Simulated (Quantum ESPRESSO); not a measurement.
Computed results, one entry a study.

```cif
data_inp
_symmetry_space_group_name_H-M 'F-43m'
_symmetry_Int_Tables_number 216
_cell_length_a 5.9611
_cell_length_b 5.9611
_cell_length_c 5.9611
_cell_angle_alpha 90.000
_cell_angle_beta 90.000
_cell_angle_gamma 90.000
_cell_volume 211.82
loop_
_atom_site_label
_atom_site_type_symbol
_atom_site_symmetry_multiplicity
_atom_site_Wyckoff_symbol
_atom_site_fract_x
_atom_site_fract_y
_atom_site_fract_z
_atom_site_occupancy
In1 In 4 a 0.00000 0.00000 0.00000 1
P1 P 4 d 0.25000 0.25000 0.75000 1
_calc_subject 'InP (F-43m): modes at Γ and the response to a field'
_calc_method 'DFT PBE, scalar-relativistic, plane waves, PseudoDojo norm-conserving pseudopotentials'
_calc_program 'Quantum ESPRESSO 7.5'
_calc_settings_of_one_run 'cutoff 77 Ry, 8×8×8 k-mesh, fixed occupations, response threshold 1.00e-18, field response on, q point (0, 0, 0)'
_calc_notes 'The database entry behind the starting cell differs from later determinations by our own check (0.1 to 0.3 % short, probably kX units). The field response is not converged in its k mesh. ε∞, the Born charges and what follows from them are probably not converged in the k mesh. These are harmonic frequencies at zero temperature: anharmonic shifts and linewidths and thermal expansion are left out.'
_calc_space_group_after_relaxation 'F-43m'
_calc_volume_per_atom '26.5 Å³'
_calc_gap_on_the_k_mesh '0.432 eV'
_calc_highest_optical_zone_centre_mode_no_lo_to_term '284.6 cm⁻¹'
_calc_highest_mode_moved_by_the_lo_to_term_probably_not_converged_in_the_k_mesh '303.1 cm⁻¹'
_calc_mean_high_frequency_dielectric_constant_probably_not_converged_in_the_k_mesh '26.8'
_calc_largest_born_charge_in_size_third_of_the_trace_probably_not_converged_in_the_k_mesh '2.85 e'
_calc_mean_static_dielectric_constant_probably_not_converged_in_the_k_mesh '30.4'
_calc_imaginary_optical_modes_at_the_zone_centre_no_q_mesh_in_this_session 'none'
```

Measured cost of this study's runs, whether or not they are used above (PBE, InP, 2 atoms), on shared hosts:

| program | run | k-mesh | cutoff | hardware | runs | wall time |
| --- | --- | --- | --- | --- | --- | --- |
| Quantum ESPRESSO's pw.x | SCF | 6×6×6 | 77 Ry | 4 MPI ranks of Arm Neoverse V2 | 1 | 3.7 s |
| Quantum ESPRESSO's pw.x | cell relaxation | 8×8×8 | 92 Ry | 4 MPI ranks of Arm Neoverse V2 | 1 | 46 s |
| Quantum ESPRESSO's pw.x | SCF | 8×8×8 | 77 Ry | 4 MPI ranks of Arm Neoverse V2 | 6 | 8 to 22 s each |
| Quantum ESPRESSO's ph.x | phonons by linear response | 8×8×8 | 77 Ry | 4 MPI ranks of Arm Neoverse V2 | 5 | 2.8 to 3.1 min each |
| Quantum ESPRESSO's dynmat.x | zone-centre modes, IR and Raman | 8×8×8 | 77 Ry | 1 thread of Arm Neoverse V2 | 2 | 0.47 s each |

Each time is that of one step. Some steps read the files of earlier runs, which need not all be listed here.

[Host names and launcher messages were left out of these logs when they were recorded.]

[Logs are printed without paths, hosts, clocks, repeated set-up lines and the standing remarks that a program may print on its own settings, such as how far it seeks lower states.]

[Hosts, paths, dates, database ids (printed as entryN), source tags and the programs' standing remarks are cut or masked in the printed files.]
